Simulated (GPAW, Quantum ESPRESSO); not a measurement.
# B K-edge XANES of LiB (P6_3/mmc), part 2 of 2

Aim: the near-edge shape at the B K edge of LiB (P6_3/mmc), and what the core hole does to it.

GPAW 26.7.0; X-ray absorption from dipole matrix elements to empty bands, plane-wave PAW LDA.

So far. Step 2 (The field without a hole): The mesh shows no gap, so the system is treated as a metal and the core electron is put at the Fermi level (neutral cell). Step 3 (Spectrum without a core hole, B atom 1): Main maxima below 24 eV (height): 0.5 eV (0.73), 2.0 eV (0.65), 8.6 eV (1.96), 12.2 eV (1.33) and 21.2 eV (1.20). A K edge sees empty p states on the absorber.

### 5. Spectrum with XCH, B atom 1

The holes are 5.1 Å apart. In GPAW the data set carries the hole's charge, so charge=0 means a charged cell and charge=-1 a neutral one. The excited electron is kept in the cell, where it fills the lowest empty states and screens the hole. After the field has converged, empty bands are computed with the density fixed and the dipole matrix elements are summed.

xas.py

```python
import numpy as np
from ase import Atoms
from ase.parallel import parprint, paropen
from gpaw import GPAW, PW, FermiDirac, Mixer, MixerDif, setup_paths
from gpaw.test import gen
setup_paths.insert(0, '.')
gen('B', name='fch1s', xcname='LDA', corehole=(1, 0, 1), write_xml=True)
from gpaw.mpi import world
world.barrier()

atoms = Atoms('B6Li6',
    cell=[[-2.00485191, 3.47250537, 3.09538022],
     [-2.00485191, -3.47250537, 3.09538022],
     [4.00970383, 0, 3.09538022]],
    scaled_positions=[[0.25, 0.25, 0.25],
     [0.58333333, 0.58333333, 0.58333333],
     [0.91666667, 0.91666667, 0.91666667],
     [0.08333333, 0.08333333, 0.08333333],
     [0.41666667, 0.41666667, 0.41666667],
     [0.75, 0.75, 0.75],
     [0.25, 0.91666667, 0.58333333],
     [0.58333333, 0.25, 0.91666667],
     [0.91666667, 0.58333333, 0.25],
     [0.41666667, 0.75, 0.08333333],
     [0.75, 0.08333333, 0.41666667],
     [0.08333333, 0.41666667, 0.75]],
    pbc=True)
atoms.calc = calc = GPAW(legacy_gpaw=True, mode=PW(500), xc='LDA', setups={0: 'fch1s'},
    kpts={'size': (5, 5, 5), 'gamma': True}, occupations=FermiDirac(0.1),
    charge=-1, mixer=Mixer(0.1, 5, 50), maxiter=150,
    convergence={'density': 0.0001}, txt='scf.txt')
energy = atoms.get_potential_energy() + calc.get_reference_energy()
ef = calc.get_fermi_level()
out = dict(energy=energy, fermi=ef, forces=atoms.get_forces().tolist())
parprint(f'all-electron energy {energy:.4f} eV, Fermi level {ef:.4f} eV')
ev = np.array([[calc.get_eigenvalues(k, s) for k in range(len(calc.get_ibz_k_points()))] for s in range(calc.get_number_of_spins())])
out['homo'], out['lumo'], out['counts'] = ev[ev < ef].max(), ev[ev > ef].min(), sorted(set((ev < ef).sum((0, 2)).tolist()))
out['filled'] = (ev[:, 0] < ef).sum(1).tolist()

from ase.units import Ha
from gpaw.xas import dipole_matrix_elements
nb = int(calc.get_number_of_electrons() / 2) + 80
top, nb = nb, nb + 8 + nb // 12
nscf = calc.fixed_density(kpts={'size': (6, 6, 6), 'gamma': True}, nbands=nb,
    convergence={'bands': top, 'eigenstates': 1e-5}, maxiter=60, txt='nscf.txt')
cell = atoms.cell.array
ops = [cell.T @ U.T @ np.linalg.inv(cell.T) for U in nscf.wfs.kd.symmetry.op_scc]
E = np.arange(-6, 34, 0.1)
fwhm = np.interp(E, [4, 25], [0.9, 3.5])
Y, X, zero, highest = 0, 0, 1e9, 1e9
for spin in range(nscf.get_number_of_spins()):
    wfs = nscf.wfs
    A = dipole_matrix_elements(wfs.setups[0])
    eps = np.zeros((wfs.kd.nibzkpts, nb))
    d = np.zeros((3, A.shape[1], wfs.kd.nibzkpts, nb), complex)
    for kpt in wfs.kpt_u:
        if kpt.s == spin and 0 in kpt.P_ani:
            eps[kpt.k] = kpt.eps_n * Ha
            d[:, :, kpt.k] = (kpt.weight * wfs.nspins / 2) ** 0.5 * np.inner(A, kpt.P_ani[0])
    world.sum(eps)
    world.sum(d)
    T = np.einsum('amkn,bmkn->abkn', d, d.conj()).real
    T = sum(np.einsum('ai,ijkn,bj->abkn', R, T, R) for R in ops) / len(ops)
    empty = eps > ef
    zero, highest = min(zero, eps[empty].min()), min(highest, eps[:, top - 1].min())
    lines = [(eps, T, empty)] if spin == 0 else lines + [(eps, T, empty)]
for eps, T, empty in lines:
    f = np.einsum('aakn->akn', T).reshape(3, -1)
    x = eps.ravel() - zero
    w = np.interp(x, E, fwhm) / 2.35482
    g = np.exp(-0.5 * ((E[:, None] - x) / w) ** 2) / (w * (2 * np.pi) ** 0.5)
    Y = Y + (f * empty.ravel()) @ g.T
    X = X + (f * ~empty.ravel()) @ g.T
out.update(E=E.round(2).tolist(), xas=Y.tolist(), xes=X.tolist(), zero=zero, valid=highest - zero, nk=len(eps), nb=nb)
for i in range(0, len(E), 10):
    parprint(f'{E[i]:7.2f}', *(f'{v:10.3e}' for v in Y[:, i]))
import json
with paropen('out.json', 'w') as f:
    json.dump(out, f)
```

On the command line:

```console
$ OMP_NUM_THREADS=1 mpirun -n 4 gpaw python xas.py
```

Numbers of over 12 decimals in the logs are rounded to 6 here.

What it wrote:

```text
Input parameters:
  charge: -1
  convergence: {density: 0.0001}
  kpts: {gamma: True,
         size: (5, 5, 5)}
  maxiter: 150
  mixer: {backend: pulay,
          beta: 0.1,
          method: separate,
          nmaxold: 5,
          weight: 50}
  mode: {ecut: 500.0,
         name: pw}
  occupations: {fixmagmom: False,
                name: fermi-dirac,
                width: 0.1}
  setups: {0: fch1s}

Initialize ...

[... PAW data sets ...]

Reference energy: -4968.484571  # eV

Spin-paired calculation

[... convergence settings ...]
Symmetries present (total): 1
  [... symmetry matrices ...]

125 k-points: 5 x 5 x 5 Monkhorst-Pack grid
63 k-points in the irreducible part of the Brillouin zone
       k-points in crystal coordinates                weights
   0:     0.00000000    0.00000000    0.00000000          1/125
   1:     0.00000000    0.00000000    0.20000000          2/125
   2:     0.00000000    0.00000000    0.40000000          2/125
   3:     0.00000000    0.20000000   -0.40000000          2/125
   4:     0.00000000    0.20000000   -0.20000000          2/125
   5:     0.00000000    0.20000000    0.00000000          2/125
   6:     0.00000000    0.20000000    0.20000000          2/125
   7:     0.00000000    0.20000000    0.40000000          2/125
   8:     0.00000000    0.40000000   -0.40000000          2/125
   9:     0.00000000    0.40000000   -0.20000000          2/125
          ...
  62:     0.40000000    0.40000000    0.40000000          2/125

Wave functions: Plane wave expansion
  Cutoff energy: 500.000 eV
  Number of coefficients (min, max): 3271, 3301
  Pulay-stress correction: 0.000000 eV/Ang^3 (de/decut=0.000000)
  Using FFTW library
  Wavefunction extrapolation:
    Improved wavefunction reuse through dual PAW basis

Occupation numbers: Fermi-Dirac:
  width: 0.1000  # eV

Eigensolver
   Davidson(niter=2)

Densities:
  Coarse grid: 27*27*27 grid
  Fine grid: 54*54*54 grid
  Total Charge: 0.000000

Density mixing:
  Method: separate
  Backend: pulay
  Linear mixing parameter: 0.1
  old densities: 5
  Width of damping distribution: 1.1
  Damping of long wavelength oscillations: 50

[... Hamiltonian set-up ...]
Number of atoms: 12
Number of atomic orbitals: 48
Number of bands in calculation: 19
Number of valence electrons: 25
Bands to converge: occupied

... initialized

Initializing position-dependent things.

Density initialized from atomic densities
Creating initial wave functions:
  19 bands from LCAO basis set

              B

              B
         Li        Li
              BLi
            Li
        Li        Li
             B

             B

Atomic positions and initial magnetic moments

Positions:
   0 B      0.000000    0.000000    2.321535    ( 0.0000,  0.0000,  0.0000)
   1 B      0.000000   -0.000000    5.416915    ( 0.0000,  0.0000,  0.0000)
   2 B      0.000000   -0.000000    8.512296    ( 0.0000,  0.0000,  0.0000)
   3 B      0.000000    0.000000    0.773845    ( 0.0000,  0.0000,  0.0000)
   4 B      0.000000   -0.000000    3.869225    ( 0.0000,  0.0000,  0.0000)
   5 B      0.000000   -0.000000    6.964605    ( 0.0000,  0.0000,  0.0000)
   6 Li    -0.000000   -2.315004    5.416915    ( 0.0000,  0.0000,  0.0000)
   7 Li     2.004852    1.157502    5.416915    ( 0.0000,  0.0000,  0.0000)
   8 Li    -2.004852    1.157502    5.416915    ( 0.0000,  0.0000,  0.0000)
   9 Li    -2.004852   -1.157502    3.869225    ( 0.0000,  0.0000,  0.0000)
  10 Li     0.000000    2.315004    3.869225    ( 0.0000,  0.0000,  0.0000)
  11 Li     2.004852   -1.157502    3.869225    ( 0.0000,  0.0000,  0.0000)

Unit cell:
           periodic     x           y           z      points  spacing
  1. axis:    yes   -2.004852    3.472505    3.095380    27     0.1870
  2. axis:    yes   -2.004852   -3.472505    3.095380    27     0.1870
  3. axis:    yes    4.009704    0.000000    3.095380    27     0.1870

  Lengths:   5.065482   5.065482   5.065482
  Angles:   86.553543  86.553543  86.553543

Effective grid spacing dv^(1/3) = 0.1873

iter:   1   -82.160619
iter:   2   -77.644431   -0.99  -0.60
iter:   3   -74.196164   -0.78  -0.71
iter:   4   -73.879390   -1.64  -1.01
iter:   5   -73.792605   -1.67  -1.19
iter:   6   -73.799473   -2.06  -1.47
iter:   7   -73.778421   -3.01  -1.80
iter:   8   -73.777370   -3.34  -2.08
iter:   9   -73.774266c  -3.38  -2.24
iter:  10   -73.774234c  -4.88  -2.75
iter:  11   -73.774203c  -5.80  -2.81
iter:  12   -73.774160c  -5.31  -2.90
iter:  13   -73.774150c  -5.86  -3.21
iter:  14   -73.774148c  -7.19  -3.35
iter:  15   -73.774141c  -6.24  -3.45
iter:  16   -73.774139c  -7.09  -4.13c
iter:  17   -73.774138c  -8.43c -4.24c

Converged after 17 iterations.

Dipole moment: (0.000005, 0.000000, -0.024907) |e|*Ang

Energy contributions relative to reference atoms: (reference = -4968.484571)

Kinetic:        +60.586227
Potential:      -58.515799
External:        +0.000000
XC:             -75.762570
Entropy (-ST):   -0.053635
Local:           -0.055179
SIC:             +0.000000
--------------------------
Free energy:    -73.800956
Extrapolated:   -73.774138

Showing only first 2 kpts
 Kpt  Band  Eigenvalues  Occupancy
  0    10      1.00805    2.00000
  0    11      1.00805    2.00000
  0    12      4.85166    0.00001
  0    13      4.85166    0.00001

  1    10      1.01485    2.00000
  1    11      1.51276    2.00000
  1    12      3.64911    1.05113
[...]
Fermi level: 3.65935

No gap
No difference between direct/indirect transitions

Forces in eV/Ang:
  0 B    -0.00000   -0.00000    0.00010
  1 B     0.00000    0.00000   -0.42646
  2 B     0.00000    0.00000    0.42643
  3 B     0.00000   -0.00000    2.31541
  4 B    -0.00000   -0.00000   -2.31534
  5 B    -0.00000   -0.00000    0.00002
  6 Li   -0.13804   -0.07970    0.00000
  7 Li    0.13804   -0.07970    0.00000
  8 Li   -0.00000    0.15939    0.00000
  9 Li   -0.06163    0.03558   -0.00000
 10 Li    0.06163    0.03558   -0.00000
 11 Li   -0.00000   -0.07116   -0.00000
Scalar-relativistic atomic LDA calculation for B (Boron, Z=5)
Core hole in 1s state (1s occupation: 1.0)
300 radial gridpoints.
|------------------------------------------------|
|------------------------------------------------|
[... the atom generator's iteration count ...]

Energy contributions:
-------------------------
Kinetic:      +16.693400
XC:            -2.260601
Potential:    -31.255183
-------------------------
Total:        -16.822384

state      eigenvalue         ekin         rmax
-----------------------------------------------
1s^1.0 :    -8.526766    11.791826        0.204
2s^2.0 :    -0.864526     1.675176        1.279
2p^1.0 :    -0.653666     1.551222        1.105
-----------------------------------------------
(units: Bohr and Hartree)

Generating PAW setup
Kinetic energy of the core from tauc = 11.795725
Cutoffs:
rc(s)=1.200
rc(p)=1.200
rc(d)=1.200
rc(vbar)=1.080
rc(comp)=1.200
rc(nct)=1.200

Kinetic energy of the core states: 11.791826
Charge: 1.0
Core electrons: 1.0
Valence electrons: 3.0
Pseudo-core charge: 0.037612
Shape function alpha=6.944
Pseudo-electron charge 3.041132
state    eigenvalue         norm
--------------------------------
2s(2) :    -0.864526     1.030522
*s    :     0.135474
2p(1) :    -0.653666     0.942475
*p    :     0.346334
*d    :     0.000000
--------------------------------

Diagonalizing with gridspacing h=0.050

state   all-electron     PAW
-------------------------------
2s:      -0.864526    -0.865247
2p:      -0.653666    -0.654690
*d:                   -0.075592
*f:                   -0.015154
-------------------------------
all-electron energy -5042.2587 eV, Fermi level 3.6593 eV
[...]
31.00  2.467e-04  2.467e-04  1.249e-04
  32.00  2.677e-04  2.677e-04  1.009e-04
  33.00  2.897e-04  2.897e-04  1.006e-04
```

The B K spectrum, B atom 1, excited-electron core hole (neutral cell) (energy from the lowest empty level; intensity scaled to a mean of 1 over the first 20 eV; polarised curves are means over the symmetry-equivalent atoms):

| E (eV) | isotropic | ε ⊥ c | ε ∥ c |
| --- | --- | --- | --- |
| -2.0 | 0.00 | 0.00 | 0.00 |
| -1.5 | 0.00 | 0.00 | 0.00 |
| -1.0 | 0.00 | 0.00 | 0.00 |
| -0.5 | 0.07 | 0.10 | 0.01 |
| 0.0 | 0.35 | 0.52 | 0.02 |
| 0.5 | 0.66 | 0.97 | 0.05 |
| 1.0 | 0.84 | 1.23 | 0.06 |
| 1.5 | 0.82 | 1.20 | 0.06 |
| 2.0 | 0.71 | 1.02 | 0.09 |
| 2.5 | 0.70 | 0.96 | 0.18 |
| 3.0 | 0.92 | 1.22 | 0.31 |
| 3.5 | 1.33 | 1.76 | 0.47 |
| 4.0 | 1.85 | 2.39 | 0.76 |
| 4.5 | 1.95 | 2.45 | 0.96 |
| 5.0 | 1.61 | 1.94 | 0.95 |
| 5.5 | 1.39 | 1.65 | 0.86 |
| 6.0 | 1.32 | 1.59 | 0.78 |
| 6.5 | 1.33 | 1.57 | 0.85 |
| 7.0 | 1.56 | 1.71 | 1.27 |
| 7.5 | 1.76 | 1.80 | 1.68 |
| 8.0 | 1.59 | 1.58 | 1.61 |
| 8.5 | 1.15 | 1.12 | 1.22 |
| 9.0 | 0.79 | 0.75 | 0.85 |
| 9.5 | 0.65 | 0.67 | 0.63 |
| 10.0 | 0.70 | 0.78 | 0.53 |
| 10.5 | 0.83 | 0.97 | 0.55 |
| 11.0 | 0.95 | 1.10 | 0.66 |
| 11.5 | 1.00 | 1.09 | 0.81 |
| 12.0 | 0.95 | 0.96 | 0.94 |
| 12.5 | 0.88 | 0.82 | 0.98 |
| 13.0 | 0.78 | 0.73 | 0.88 |
| 13.5 | 0.67 | 0.65 | 0.71 |
| 14.0 | 0.56 | 0.57 | 0.56 |
| 14.5 | 0.50 | 0.49 | 0.51 |
| 15.0 | 0.48 | 0.44 | 0.56 |
| 15.5 | 0.52 | 0.42 | 0.70 |
| 16.0 | 0.59 | 0.44 | 0.89 |
| 16.5 | 0.69 | 0.50 | 1.08 |
| 17.0 | 0.81 | 0.59 | 1.25 |
| 17.5 | 0.93 | 0.70 | 1.38 |
| 18.0 | 1.03 | 0.81 | 1.46 |
| 18.5 | 1.10 | 0.91 | 1.49 |
| 19.0 | 1.14 | 0.97 | 1.48 |
| 19.5 | 1.15 | 0.99 | 1.46 |
| 20.0 | 1.13 | 0.98 | 1.44 |
| 20.5 | 1.10 | 0.93 | 1.42 |
| 21.0 | 1.04 | 0.86 | 1.40 |
| 21.5 | 0.97 | 0.78 | 1.36 |
| 22.0 | 0.91 | 0.70 | 1.34 |
| 22.5 | 0.87 | 0.63 | 1.35 |
| 23.0 | 0.85 | 0.58 | 1.40 |
| 23.5 | 0.86 | 0.55 | 1.48 |
| 24.0 | 0.88 | 0.53 | 1.57 |
| 24.5 | 0.89 | 0.52 | 1.63 |
| 25.0 | 0.89 | 0.52 | 1.64 |
| 25.5 | 0.88 | 0.51 | 1.61 |
| 26.0 | 0.84 | 0.50 | 1.54 |
| 26.5 | 0.80 | 0.48 | 1.45 |
| 27.0 | 0.76 | 0.47 | 1.35 |
| 27.5 | 0.72 | 0.46 | 1.24 |
| 28.0 | 0.68 | 0.46 | 1.11 |
| 28.5 | 0.63 | 0.47 | 0.95 |
| 29.0 | 0.58 | 0.48 | 0.77 |
| 29.5 | 0.53 | 0.50 | 0.59 |
| 30.0 | 0.49 | 0.51 | 0.45 |
| 30.5 | 0.46 | 0.52 | 0.34 |

Main maxima below 24 eV (height): 1.2 eV (0.86), 4.3 eV (1.99), 7.5 eV (1.76), 11.5 eV (1.00) and 19.4 eV (1.15). 

The total-energy difference is 189.71 eV. One term is added: -5.56 eV, since the hole is spin-paired here and a spin-polarised one costs that much less in the free atom (computed apart). The photon energy is then 184.15 eV. The functional leaves an error in such absolute values: in the free atom LDA prices this hole 2.2 eV below PBE (computed apart), and PBE is itself good to a few eV.

### 6. What the core hole does

Both curves are counted from their own zero, so only the shift of weight within the empty states shows.

```
E (eV)  no hole   XCH
  -2.0     0.00  0.00
  -1.0     0.00  0.00
   0.0     0.44  0.35
   1.0     0.60  0.84
   2.0     0.65  0.71
   3.0     0.47  0.92
   4.0     0.82  1.85
   5.0     1.19  1.61
   6.0     1.37  1.32
   7.0     1.37  1.56
   8.0     1.73  1.59
   9.0     1.80  0.79
  10.0     0.99  0.70
  11.0     1.01  0.95
  12.0     1.32  0.95
  13.0     1.22  0.78
  14.0     0.95  0.56
  15.0     0.65  0.48
  16.0     0.55  0.59
  17.0     0.62  0.81
  18.0     0.80  1.03
  19.0     0.99  1.14
  20.0     1.13  1.13
  21.0     1.20  1.04
  22.0     1.17  0.91
  23.0     1.03  0.85
  24.0     0.92  0.88
  25.0     0.94  0.89
  26.0     1.08  0.84
  27.0     1.22  0.76
  28.0     1.29  0.68
  29.0     1.24  0.58
  30.0     1.05  0.49
```

With each curve scaled to its own mean, the area from −2 to 6 eV with the hole is 6.9 against 4.9, and the centre of weight from −1 to 20 eV moves by -0.6 eV: the hole pulls the absorber's empty states down.

### 7. Runs not followed above

These runs aren't followed: redraws of a spectrum that repeat one shown, runs with a planted fault or a state judged unsound, or a program's part that gave no sound spectrum.

| program | step | status | elapsed |
| --- | --- | --- | --- |
| Quantum ESPRESSO | ground state | crashed | 9.4 s |

### 8. Summary of results

```yaml
absorber_and_edge: B K, atom 1 of the ground-state input (counted from 1)
surroundings: 2 B at 1.55 Å (linear, site symmetry -6m2)
highest_intensity_below_16_ev: 4.3 eV above the zero, height 1.99
photon_energy_of_the_zero_with_the_added_terms: 184.2 eV (raw 189.7 eV; LDA puts this hole about 2 eV below PBE, itself good to a few eV)
```

What this shows: The B K edge of atom 1, with 2 B at 1.55 Å (linear, site symmetry -6m2), has its highest intensity of the first 16 eV at 4.3 eV above the zero, near 188 eV in photon energy (LDA puts this hole about 2 eV below PBE, itself good to a few eV), 2.0 times the mean level of the first 20 eV (Gaussian full width 0.9 eV up to 4 eV, rising linearly to 3.5 eV at 25 eV). With each curve scaled to its own mean, the area from −2 to 6 eV with the hole is 6.9 against 4.9, and the centre of weight from −1 to 20 eV moves by -0.6 eV: the hole pulls the absorber's empty states down. At the B K edge of atom 1 polarisation matters most near 4.1 eV, where the curves differ by 1.7 on this scale. The same cell was also set up in Quantum ESPRESSO; that part failed, was judged unsound or used a data set known to give false states; its runs are listed without their results. 1 further run of this session is left out of this account as redundant. The holes are only 5.1 Å apart, so the shape is probably not converged with cell size; no larger cell was run here. The structure is a computed Materials Project entry and may be a hypothetical form.

[Banner, clock and machine lines of the logs are left out without a mark of their own.]

[Logs are printed without paths, hosts, clocks, repeated set-up lines and the standing remarks that a program may print on its own settings, such as how far it seeks lower states.]

[Hosts, paths, dates, database ids (printed as entryN), source tags and the programs' standing remarks are cut or masked in the printed files.]

[Lists of maxima count a maximum above −3 eV only where it reaches 4 % of the highest in the window and stands out from its surroundings by 2 % of it (1.5 % where it reaches 55 %); shoulders and weaker maxima are passed over, and of the rest the first, up to two pre-edge ones and the few strongest are named.]

[This study's Quantum ESPRESSO runs used version 7.5.]
